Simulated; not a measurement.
## GaP (F-43m): stress along the axis against strain, fitted and tested on a withheld row

System: GaP (F-43m), 1 P and 1 Ga in the cell. From the study “GaP (F-43m): modes against uniaxial strain along [110]”.

Method: DFT LDA, scalar-relativistic, plane waves, PAW; PAW set soft_1. Settings shared by all rows: cutoff 420 eV. The PAW files were made for PBE; the program adapts parts of them to the functional of the run, but their partial waves stay those of PBE, an approximation that was not tested in this session. Only the zone centre was solved, so an instability at another wavevector cannot show here.

Stress is positive in compression; energies are extrapolated to zero smearing, and E0 is that at rest; the edges not held and the atoms are relaxed in each cell.

Computed values, one withheld:

```csv
strain (%),stress along the axis (GPa)
-4,6.35
-3,4.66
-2,3.04
-1,1.49
0,0.00
1,?
2,-2.77
3,-4.06
4,-5.29
```

Q: What stress along the axis should the row at strain = 1 % hold? Fit a suitable law to the other rows.

**Law.** Hooke's law makes the stress proportional to the strain at first, and higher-order elasticity bends the line, so a cubic is fitted; stress is positive in compression. In symbols, σ = c0 + c1 x + c2 x² + c3 x³, x in %, with stress along the axis in GPa.

**Fit.** Least squares on 8 rows gives c0 = 0.0028477, c1 = -1.4518, c2 = 0.03297 and c3 = -1.9751e-4.

```csv
strain (%),computed,fit,computed − fit
-4,6.35,6.350,0.000
-3,4.66,4.660,0.000
-2,3.04,3.040,0.000
-1,1.49,1.488,0.002
0,0.00,0.003,-0.003
2,-2.77,-2.770,0.000
3,-4.06,-4.061,0.001
4,-5.29,-5.289,-0.001
```

The slope at zero strain gives a Young’s modulus of −100 c1 = 145 GPa along [110].

**Prediction.** At strain = 1 % the law predicts -1.416 GPa. The computed value is -1.42 GPa, within one unit of its last digit of the prediction. The row lies between fitted rows, so this is an interpolation. The miss is of the size of the rounding of the printed values.

Wall times in the study that this comes from, which may hold more runs than are used here (LDA, GaP, 2 atoms, cutoff 420 eV), all on 4 threads of Arm Neoverse V1, shared host:

| run | k-mesh | runs | wall time |
| --- | --- | --- | --- |
| cell relaxation | 8×8×8 | 1 | 3.4 s |
| cell relaxation | 12×12×12 | 9 | 3 to 24 s each |
| DFPT phonons | 12×12×12 | 9 | 32 to 36 s each |

[Logs are printed without paths, hosts, clocks, repeated set-up lines and the standing remarks that a program may print on its own settings, such as how far it seeks lower states.]

[Hosts, paths, dates, database ids (printed as entryN), source tags and the programs' standing remarks are cut or masked in the printed files.]
